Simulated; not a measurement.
System: MnAu, space group P4/mmm.

Symmetry: P4/mmm, No. 123, tetragonal system. Conventional cell: a = 3.189 Å, b = 3.189 Å, c = 3.310 Å, α = 90.00°, β = 90.00°, γ = 90.00°. Mn has 8 Au at 2.80 Å nearest. Au has 8 Mn at 2.80 Å nearest. Farther neighbours are not listed.

```yaml
crystal:
  lattice:
    - [3.18872, 0.00000, 0.00000]
    - [0.00000, 6.37745, 0.00000]
    - [0.00000, 3.18872, 3.30986]
  atoms:
    - { symbol: Mn, position: [0.50000, 0.00000, 0.50000] }
    - { symbol: Mn, position: [0.50000, 0.50000, 0.50000] }
    - { symbol: Au, position: [0.00000, 0.00000, 0.00000] }
    - { symbol: Au, position: [0.00000, 0.50000, 0.00000] }
```

Method: r²SCAN; plane-wave spin-polarised DFT, collinear, default PAW files, self-consistent single point. Settings: cutoff 500 eV, 10×5×10 k-mesh, Fermi-Dirac occupations, smearing width 0.1 eV, r2SCAN, initial order antiferro q=(0,1/2,1/2) +-, supercell matrix ([1, 0, 0], [0, 2, 0], [0, 1, 1]), start orbitals atoms, starting moments 3.5 -3.5 0 0 μB. Functional: r²SCAN. The cell is a computed entry of a database, at its computed volume; whether it is the phase that this substance takes at low temperature was not checked, so the results belong to this structure alone.

In doubt: warnings of the run leave room for a lower electronic state, so energies may not be the lowest and differences between runs may mislead.

Give the site moment at this level of theory.

Opposed moments of equal size cancel, so the cell has no net moment. Symmetry leaves 2 kinds of site among the 4 atoms, and equivalent atoms carry values of equal size. Of the site moment by atom, the largest in size is 4.27 μB, on Mn1.

Site moment by atom:

```csv
atom,site moment (μB)
Mn1,4.27
Mn2,-4.27
Au3,0.00
Au4,0.00
```

Measured cost: 78 s on 2 threads of Arm Neoverse N1, shared host (SCF, r2SCAN, spin-polarised, MnAu, 4 atoms, k-mesh 10×5×10, cutoff 500 eV).

[Logs and program files are shortened in this print: banners, set-up blocks, solver, clock and traceback lines can be left out without a mark of their own.]

[Logs are printed without paths, hosts, clocks, repeated set-up lines and the standing remarks that a program may print on its own settings, such as how far it seeks lower states.]

[Hosts, paths, dates, database ids (printed as entryN), source tags and the programs' standing remarks are cut or masked in the printed files.]

[Where a cell is said to come from a database of computed structures, the database is the Materials Project.]
